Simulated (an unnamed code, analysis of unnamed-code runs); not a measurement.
# S_Sn in monolayer SnS: energy, spin and levels, part 2 of 3

We look for the structure, spin, formation energy and gap states of neutral S_Sn in monolayer SnS. Model: a cell of 36 host atoms with 1 Sn taken out and 1 S put in.

unnamed code; plane-wave PAW DFT, PBE and HSE06; supercells relaxed in a periodic cell with vacuum, the primitive cell and the final single points with the Coulomb interaction cut along the normal.

So far, gap on the k-mesh (eV): step 4 (band edges against the vacuum level) 1.80.

## 5. Relaxing the neutral defect

Level of this step: plane-wave PAW DFT, PBE, fully periodic cell with vacuum; relaxation of a defect in a monolayer at fixed charge, a uniform background where charged (unnamed code).

Atoms start from random displacements, so no symmetry is imposed. The relaxation runs in a plain periodic cell, 17 Å high against 33 Å with the cut-off, with 14 Å between the perfect sheet and its image; that is cheaper, but a defect with a dipole feels the field of its images there.

File q0.relax_smeared/input.yaml:

```yaml
crystal:
  lattice:
    - [12.96173691, 0.0, 0.0]
    - [0.0, 12.21947589, 0.0]
    - [0.0, 0.0, 17.0]
  atoms:
    - { symbol: Sn, position: [-0.00458637, -6.53e-06, 0.4204361] }
    - { symbol: Sn, position: [0.16218832, 0.16665288, 0.57959318] }
    - { symbol: S, position: [0.30477253, -1.25e-06, 0.57421657] }
    - { symbol: S, position: [0.13821201, 0.16669799, 0.42571323] }
    - { symbol: Sn, position: [-0.00447315, 0.33330927, 0.42037577] }
    - { symbol: Sn, position: [0.16217294, 0.4999896, 0.57964228] }
    - { symbol: S, position: [0.3049165, 0.3333489, 0.5742798] }
    - { symbol: S, position: [0.13818398, 0.49998932, 0.42576709] }
    - { symbol: Sn, position: [-0.00455864, 0.66664376, 0.42041014] }
    - { symbol: Sn, position: [0.16208144, 0.83331788, 0.57956551] }
    - { symbol: S, position: [0.30480227, 0.66666033, 0.57427537] }
    - { symbol: S, position: [0.13806547, 0.8333482, 0.42569764] }
    - { symbol: Sn, position: [0.32884351, 9.6e-07, 0.42034398] }
    - { symbol: Sn, position: [0.49548783, 0.16663443, 0.57962913] }
    - { symbol: S, position: [0.63821476, -1.473e-05, 0.57429005] }
    - { symbol: S, position: [0.47151502, 0.16663971, 0.4257519] }
    - { symbol: Sn, position: [0.32884765, 0.33332817, 0.42040043] }
    - { symbol: S, position: [0.49544567, 0.49996618, 0.57963931] }
    - { symbol: S, position: [0.63810174, 0.33332031, 0.57428174] }
    - { symbol: S, position: [0.47155687, 0.50005333, 0.42575574] }
    - { symbol: Sn, position: [0.32885007, 0.66664334, 0.42040269] }
    - { symbol: Sn, position: [0.49549676, 0.83333233, 0.57965602] }
    - { symbol: S, position: [0.63813071, 0.66671212, 0.57428668] }
    - { symbol: S, position: [0.47148683, 0.83335508, 0.42577429] }
    - { symbol: Sn, position: [0.66214042, -2.355e-05, 0.42041165] }
    - { symbol: Sn, position: [0.82882341, 0.16670155, 0.57964413] }
    - { symbol: S, position: [0.97145939, 3.316e-05, 0.57430825] }
    - { symbol: S, position: [0.80479825, 0.16668003, 0.42577001] }
    - { symbol: Sn, position: [0.66215788, 0.33330682, 0.42039476] }
    - { symbol: Sn, position: [0.82883344, 0.49998603, 0.5795955] }
    - { symbol: S, position: [0.9715117, 0.33337388, 0.57424408] }
    - { symbol: S, position: [0.8047402, 0.50002124, 0.42573164] }
    - { symbol: Sn, position: [0.66208925, 0.66664751, 0.42040489] }
    - { symbol: Sn, position: [0.82876206, 0.83333762, 0.57962369] }
    - { symbol: S, position: [0.97149385, 0.66669007, 0.57429125] }
    - { symbol: S, position: [0.80483543, 0.83332409, 0.42573514] }
basis:
  ecutwfc: 420
  xc_grid: 2
hamiltonian:
  xc: pbe
kpoints:
  mp_grid: { grid: [1, 1, 1] }
scf:
  occupations: { method: fermi_dirac, width: 0.01 }
  max_iter: 60
output:
  forces: true
relax:
  f_tol: 0.02
  max_steps: 80
  random_displacement: { amplitude: 0.05, seed: 6671 }
```

Command:

```
dft run input.yaml --threads 4 --pin off --max-ram 10362MiB --backend cpu --events-out ev --progress --plain --runs-dir out
```

Numbers of over 12 decimals in the logs are rounded to 6 here.

Output:

```text
[...]
Crystal: 36 atoms, lattice volume = 2692.556 Å³
Basis set: ecut = 420 eV, 52619 PW (Γ), exchange–correlation on 180×180×240 points (8 copies of the dense FFT grid, shifted against one another)
Bands: 212, of which v1, the nominal top of the filled ones, is band 176 counted from 1 (175 counted from 0)
Symmetry: 1 space group operations
k-points: 1
[...]
SCF iter   1: F=—  HF=-119561.965051 eV  |F-HF|=—  |Δ(HF+E_count)|=         —  Δρ=4.76e-3  dr2=1.42e0  ethr=1.77e-3  ⟨swp⟩=7.0  Hψ=802  notcnv=0  defer=13
[...]
SCF iter  34: F=-119561.779587 eV  HF=-119561.779592 eV  |F-HF|=5.33e-6  |Δ(HF+E_count)|=   3.36e-7  Δρ=9.48e-6  dr2=6.88e-6  ethr=2.84e-9  ⟨swp⟩=2.0  Hψ=478  notcnv=0
SCF 1 converged in 34 iterations: F = -119561.779587 eV  dr2 = 6.88e-6
[...]
relax step   1: F+E_penalty+E_count = -119561.77958677 eV  Δ(F+E_penalty+E_count) = +0.000e0 eV  max|allowed force component| = 1.196e0 eV/Å  Δτ_max = 0.0000 Å  (34 SCF iters, dr2 threshold 1.00e-5 eV, accepted)
[...]
relax step   2: F+E_penalty+E_count = -119562.48631916 eV  Δ(F+E_penalty+E_count) = -7.067e-1 eV  max|allowed force component| = 2.251e0 eV/Å  Δτ_max = 0.1945 Å  (11 SCF iters, dr2 threshold 8.94e-5 eV, accepted)
relax step   3: F+E_penalty+E_count = -119563.02704053 eV  Δ(F+E_penalty+E_count) = -5.407e-1 eV  max|allowed force component| = 6.977e-1 eV/Å  Δτ_max = 0.1982 Å  (9 SCF iters, dr2 threshold 1.00e-4 eV, accepted)
relax step   4: F+E_penalty+E_count = -119563.29704243 eV  Δ(F+E_penalty+E_count) = -2.700e-1 eV  max|allowed force component| = 1.460e0 eV/Å  Δτ_max = 0.1964 Å  (7 SCF iters, dr2 threshold 4.68e-5 eV, accepted)
relax step   5: F+E_penalty+E_count = -119563.73228114 eV  Δ(F+E_penalty+E_count) = -4.352e-1 eV  max|allowed force component| = 6.903e-1 eV/Å  Δτ_max = 0.1960 Å  (6 SCF iters, dr2 threshold 1.00e-4 eV, accepted)
relax step   6: F+E_penalty+E_count = -119563.76859181 eV  Δ(F+E_penalty+E_count) = -3.631e-2 eV  max|allowed force component| = 1.691e0 eV/Å  Δτ_max = 0.1941 Å  (7 SCF iters, dr2 threshold 1.00e-4 eV, accepted)
relax step   7: F+E_penalty+E_count = -119563.95048130 eV  Δ(F+E_penalty+E_count) = -1.819e-1 eV  max|allowed force component| = 3.919e-1 eV/Å  Δτ_max = 0.2000 Å  (7 SCF iters, dr2 threshold 1.00e-4 eV, accepted)
relax step   8: F+E_penalty+E_count = -119563.89939130 eV  Δ(F+E_penalty+E_count) = +5.109e-2 eV  max|allowed force component| = 3.376e-1 eV/Å  Δτ_max = 0.2000 Å  (8 SCF iters, dr2 threshold 9.60e-6 eV, rejected (line search))
relax step   9: F+E_penalty+E_count = -119564.00642229 eV  Δ(F+E_penalty+E_count) = -5.594e-2 eV  max|allowed force component| = 6.394e-2 eV/Å  Δτ_max = 0.0954 Å  (10 SCF iters, accepted)
relax step  10: F+E_penalty+E_count = -119564.01068821 eV  Δ(F+E_penalty+E_count) = -4.266e-3 eV  max|allowed force component| = 3.529e-2 eV/Å  Δτ_max = 0.0446 Å  (9 SCF iters, accepted)
relax step  11: F+E_penalty+E_count = -119564.01410399 eV  Δ(F+E_penalty+E_count) = -3.416e-3 eV  max|allowed force component| = 4.132e-2 eV/Å  Δτ_max = 0.0397 Å  (8 SCF iters, accepted)
relax step  12: F+E_penalty+E_count = -119563.99349926 eV  Δ(F+E_penalty+E_count) = +2.060e-2 eV  max|allowed force component| = 2.012e-1 eV/Å  Δτ_max = 0.0709 Å  (8 SCF iters, dr2 threshold 5.20e-7 eV, rejected (line search))
relax step  13: F+E_penalty+E_count = -119564.01769955 eV  Δ(F+E_penalty+E_count) = -3.596e-3 eV  max|allowed force component| = 3.408e-2 eV/Å  Δτ_max = 0.0348 Å  (9 SCF iters, accepted)
relax step  14: F+E_penalty+E_count = -119564.01990388 eV  Δ(F+E_penalty+E_count) = -2.204e-3 eV  max|allowed force component| = 3.370e-2 eV/Å  Δτ_max = 0.0462 Å  (7 SCF iters, dr2 threshold 7.90e-7 eV, accepted)
relax step  15: F+E_penalty+E_count = -119564.02082642 eV  Δ(F+E_penalty+E_count) = -9.225e-4 eV  max|allowed force component| = 1.901e-2 eV/Å  Δτ_max = 0.0264 Å  (7 SCF iters, dr2 threshold 7.73e-7 eV, accepted)
relax step  16: F+E_penalty+E_count = -119564.02082650 eV  Δ(F+E_penalty+E_count) = -7.916e-8 eV  max|allowed force component| = 1.901e-2 eV/Å  Δτ_max = 0.0000 Å  (3 SCF iters, accepted)
[...]
relax step  17: F+E_penalty+E_count = -119564.02136321 eV  Δ(F+E_penalty+E_count) = -5.367e-4 eV  max|allowed force component| = 1.022e-2 eV/Å  Δτ_max = 0.0265 Å  (7 SCF iters, accepted)
SCF converged after 7 iterations
Free energy (F): -119564.021363 eV
[...]
Internal energy: -119564.021363 eV  (E = F + TS)
E sigma→0 (E₀):  -119564.021363 eV
Fermi energy:    0.105209 eV
[...]
--- Forces (eV/Å), atoms counted from 1 ---
  atom   1  Sn     0.00238170     0.00179421     0.00263281
  atom   2  Sn    -0.00714126     0.00198903    -0.00013050
  atom   3  S      0.00312164     0.00142896     0.00193345
  atom   4  S     -0.00099633    -0.00342573     0.00096202
  atom   5  Sn    -0.00121989     0.00346547     0.00473898
  atom   6  Sn    -0.01022086     0.00306057    -0.00266115
  atom   7  S     -0.00037922    -0.00319039     0.00200441
  atom   8  S      0.00548050    -0.00495247     0.00058374
  atom   9  Sn    -0.00649936     0.00097721     0.00518162
  atom  10  Sn    -0.00836948     0.00059481     0.00148857
  atom  11  S     -0.00032649     0.00016287    -0.00109267
  atom  12  S      0.00309639     0.00131728    -0.00108922
  atom  13  Sn     0.00211231    -0.00457849    -0.00708635
  atom  14  Sn    -0.00177392    -0.00405216     0.00041700
  atom  15  S      0.00181619     0.00449176     0.00443932
  atom  16  S     -0.00015854     0.00140334    -0.00031339
  atom  17  Sn    -0.00275654     0.00640608    -0.00817997
  atom  18  S     -0.00312228     0.00483942    -0.00805715
  atom  19  S      0.00247783     0.00183894     0.00309892
  atom  20  S      0.00679130    -0.00506590     0.00650477
  atom  21  Sn     0.00097042    -0.00218171    -0.00782851
  atom  22  Sn     0.00739358    -0.00205234    -0.00027279
  atom  23  S     -0.00670698    -0.00305617     0.00157475
  atom  24  S     -0.00583403     0.00225232    -0.00038320
[...]
atom  29  Sn     0.00424457    -0.00434874     0.00428726
  atom  30  Sn     0.00027671     0.00016921    -0.00009652
  atom  31  S      0.00066704     0.00058268    -0.00082374
  atom  32  S     -0.00141076     0.00176305    -0.00107098
  atom  33  Sn     0.00868444     0.00530135    -0.00046595
  atom  34  Sn     0.00089512     0.00068685    -0.00416559
  atom  35  S      0.00525811    -0.00054223     0.00189913
  atom  36  S      0.00212877    -0.00878010    -0.00163171
  max |Σ_I F_I| component: 5.49e-5 eV/Å
--- Relaxed structure (17 steps of the walk, 15 accepted, 0 SCFs on fresh bases) ---
  F+E_penalty+E_count = -119564.02136321 eV   max|allowed force component| = 1.022e-2 eV/Å
  atoms:
    - { symbol: Sn, position: [0.003808, -0.001779, 0.415518] }
    - { symbol: Sn, position: [0.157069, 0.168801, 0.581616] }
    - { symbol: S, position: [0.302240, 0.001634, 0.573809] }
    - { symbol: S, position: [0.141084, 0.171962, 0.425052] }
    - { symbol: Sn, position: [-0.004065, 0.337558, 0.418757] }
    - { symbol: Sn, position: [0.157738, 0.500641, 0.583559] }
    - { symbol: S, position: [0.291932, 0.337413, 0.571530] }
    - { symbol: S, position: [0.130514, 0.507054, 0.428897] }
    - { symbol: Sn, position: [-0.008334, 0.670533, 0.421107] }
    - { symbol: Sn, position: [0.165115, 0.831482, 0.586008] }
    - { symbol: S, position: [0.302744, 0.667207, 0.580289] }
    - { symbol: S, position: [0.147535, 0.822580, 0.430300] }
    - { symbol: Sn, position: [0.324045, 0.003725, 0.420638] }
    - { symbol: Sn, position: [0.485434, 0.164347, 0.579091] }
    - { symbol: S, position: [0.629640, 0.006331, 0.571765] }
    - { symbol: S, position: [0.462116, 0.170372, 0.425988] }
    - { symbol: Sn, position: [0.323066, 0.337606, 0.422794] }
    - { symbol: S, position: [0.538278, 0.449686, 0.568457] }
    - { symbol: S, position: [0.643897, 0.317255, 0.565573] }
    - { symbol: S, position: [0.492529, 0.480590, 0.453757] }
    - { symbol: Sn, position: [0.322372, 0.672297, 0.430575] }
    - { symbol: Sn, position: [0.498028, 0.833214, 0.582819] }
    - { symbol: S, position: [0.654240, 0.689685, 0.573422] }
    - { symbol: S, position: [0.466575, 0.833351, 0.428407] }
    - { symbol: Sn, position: [0.659032, 0.002104, 0.418941] }
    - { symbol: Sn, position: [0.843069, 0.159615, 0.574702] }
    - { symbol: S, position: [0.982384, 0.003476, 0.564818] }
    - { symbol: S, position: [0.809991, 0.163339, 0.422270] }
    - { symbol: Sn, position: [0.673410, 0.329582, 0.406468] }
    - { symbol: Sn, position: [0.823314, 0.503239, 0.577559] }
    - { symbol: S, position: [0.970673, 0.334676, 0.572066] }
    - { symbol: S, position: [0.802301, 0.499568, 0.423534] }
    - { symbol: Sn, position: [0.657921, 0.675147, 0.422764] }
    - { symbol: Sn, position: [0.816434, 0.833356, 0.581968] }
    - { symbol: S, position: [0.960712, 0.670099, 0.573474] }
    - { symbol: S, position: [0.802258, 0.843925, 0.425870] }
```

The job ended after 3.5 min (4 threads of Arm Neoverse V1, shared host; peak memory 2.2 GiB; 14 min of CPU time).

In the next tables energies count from the displaced start, and moves from the positions in the input.

Relaxation path:

```
step  energy less that of the first step (eV)  largest force component (eV/Å)
   1                                   0.0000                          1.1958
   2                                  -0.7067                          2.2506
   3                                  -1.2475                          0.6977
   4                                  -1.5175                          1.4595
   5                                  -1.9527                          0.6903
   6                                  -1.9890                          1.6909
   7                                  -2.1709                          0.3919
   8                                  -2.1198                          0.3376
   9                                  -2.2268                          0.0639
  10                                  -2.2311                          0.0353
  11                                  -2.2345                          0.0413
  12                                  -2.2139                          0.2012
  13                                  -2.2381                          0.0341
  14                                  -2.2403                          0.0337
  15                                  -2.2412                          0.0190
  16                                  -2.2412                          0.0190
  17                                  -2.2418                          0.0102
```

Relaxation steps 8, 12 were tried and not accepted.

The atoms that moved most (Å, from the sites as typed, ahead of the random displacement, the mean shift of all atoms taken out):

```
atom      dx      dy      dz  length
 S18   0.547  -0.612  -0.192   0.842
 S20   0.263  -0.235   0.474   0.591
 S23   0.200   0.284  -0.016   0.348
Sn29   0.137  -0.043  -0.239   0.279
 S19   0.067  -0.193  -0.150   0.254
 S27   0.133   0.045  -0.163   0.215
Sn26   0.176  -0.084  -0.086   0.213
Sn21  -0.093   0.072   0.171   0.207
```

Final coordinates:

```xyz
36
Lattice="12.9617 0.0000 0.0000 0.0000 12.2195 0.0000 0.0000 0.0000 17.0000" Properties=species:S:1:pos:R:3
Sn    0.0494   -0.0217    7.0638
Sn    2.0359    2.0627    9.8875
S     3.9176    0.0200    9.7548
S     1.8287    2.1013    7.2259
Sn   -0.0527    4.1248    7.1189
Sn    2.0446    6.1176    9.9205
S     3.7840    4.1230    9.7160
S     1.6917    6.1959    7.2913
Sn   -0.1080    8.1936    7.1588
Sn    2.1402   10.1603    9.9621
S     3.9241    8.1529    9.8649
S     1.9123   10.0515    7.3151
Sn    4.2002    0.0455    7.1508
Sn    6.2921    2.0082    9.8445
S     8.1612    0.0774    9.7200
S     5.9898    2.0819    7.2418
Sn    4.1875    4.1254    7.1875
S     6.9770    5.4949    9.6638
S     8.3460    3.8767    9.6147
S     6.3840    5.8726    7.7139
Sn    4.1785    8.2151    7.3198
Sn    6.4553   10.1814    9.9079
S     8.4801    8.4276    9.7482
S     6.0476   10.1831    7.2829
Sn    8.5422    0.0257    7.1220
Sn   10.9276    1.9504    9.7699
S    12.7334    0.0425    9.6019
S    10.4989    1.9959    7.1786
Sn    8.7286    4.0273    6.9099
Sn   10.6716    6.1493    9.8185
S    12.5816    4.0896    9.7251
S    10.3992    6.1045    7.2001
Sn    8.5278    8.2499    7.1870
Sn   10.5824   10.1832    9.8935
S    12.4525    8.1883    9.7491
S    10.3987   10.3123    7.2398
```

Neighbours of the ideal centre at the end:

```
atom  distance (Å)
 S18         0.850
 S20         2.153
 S19         2.957
 S23         3.102
 S11         3.227
  S7         3.305
Sn21         3.986
Sn17         4.005
Sn33         4.016
```

Among the atoms that came to bonding distance: S19–S18 2.12 Å (from 2.75); S20–S18 2.07 Å (from 2.63).

All neutral relaxations:

```
moment (μB)  filling        outcome  structures computed  largest displacement from the input (Å)  added thickness (Å)     time
          0    fixed  not converged                    -                                        -                    -     44 s
          0  smeared      converged                   17                                     0.84                 0.34  3.5 min
```

With the common shift of the atoms taken out, the largest displacement is 0.84 Å, and the sheet with its defect is 0.34 Å thicker than the perfect one.

[end of part 2 of 3]

[Logs are printed without paths, hosts, clocks, repeated set-up lines and the standing remarks that a program may print on its own settings, such as how far it seeks lower states.]

[Hosts, paths, dates, database ids (printed as entryN), source tags and the programs' standing remarks are cut or masked in the printed files.]

[Maps of the electrostatic potential energy from the unnamed code leave out the sawtooth potential of an applied field or a dipole correction, so their vacuum need not be flat.]
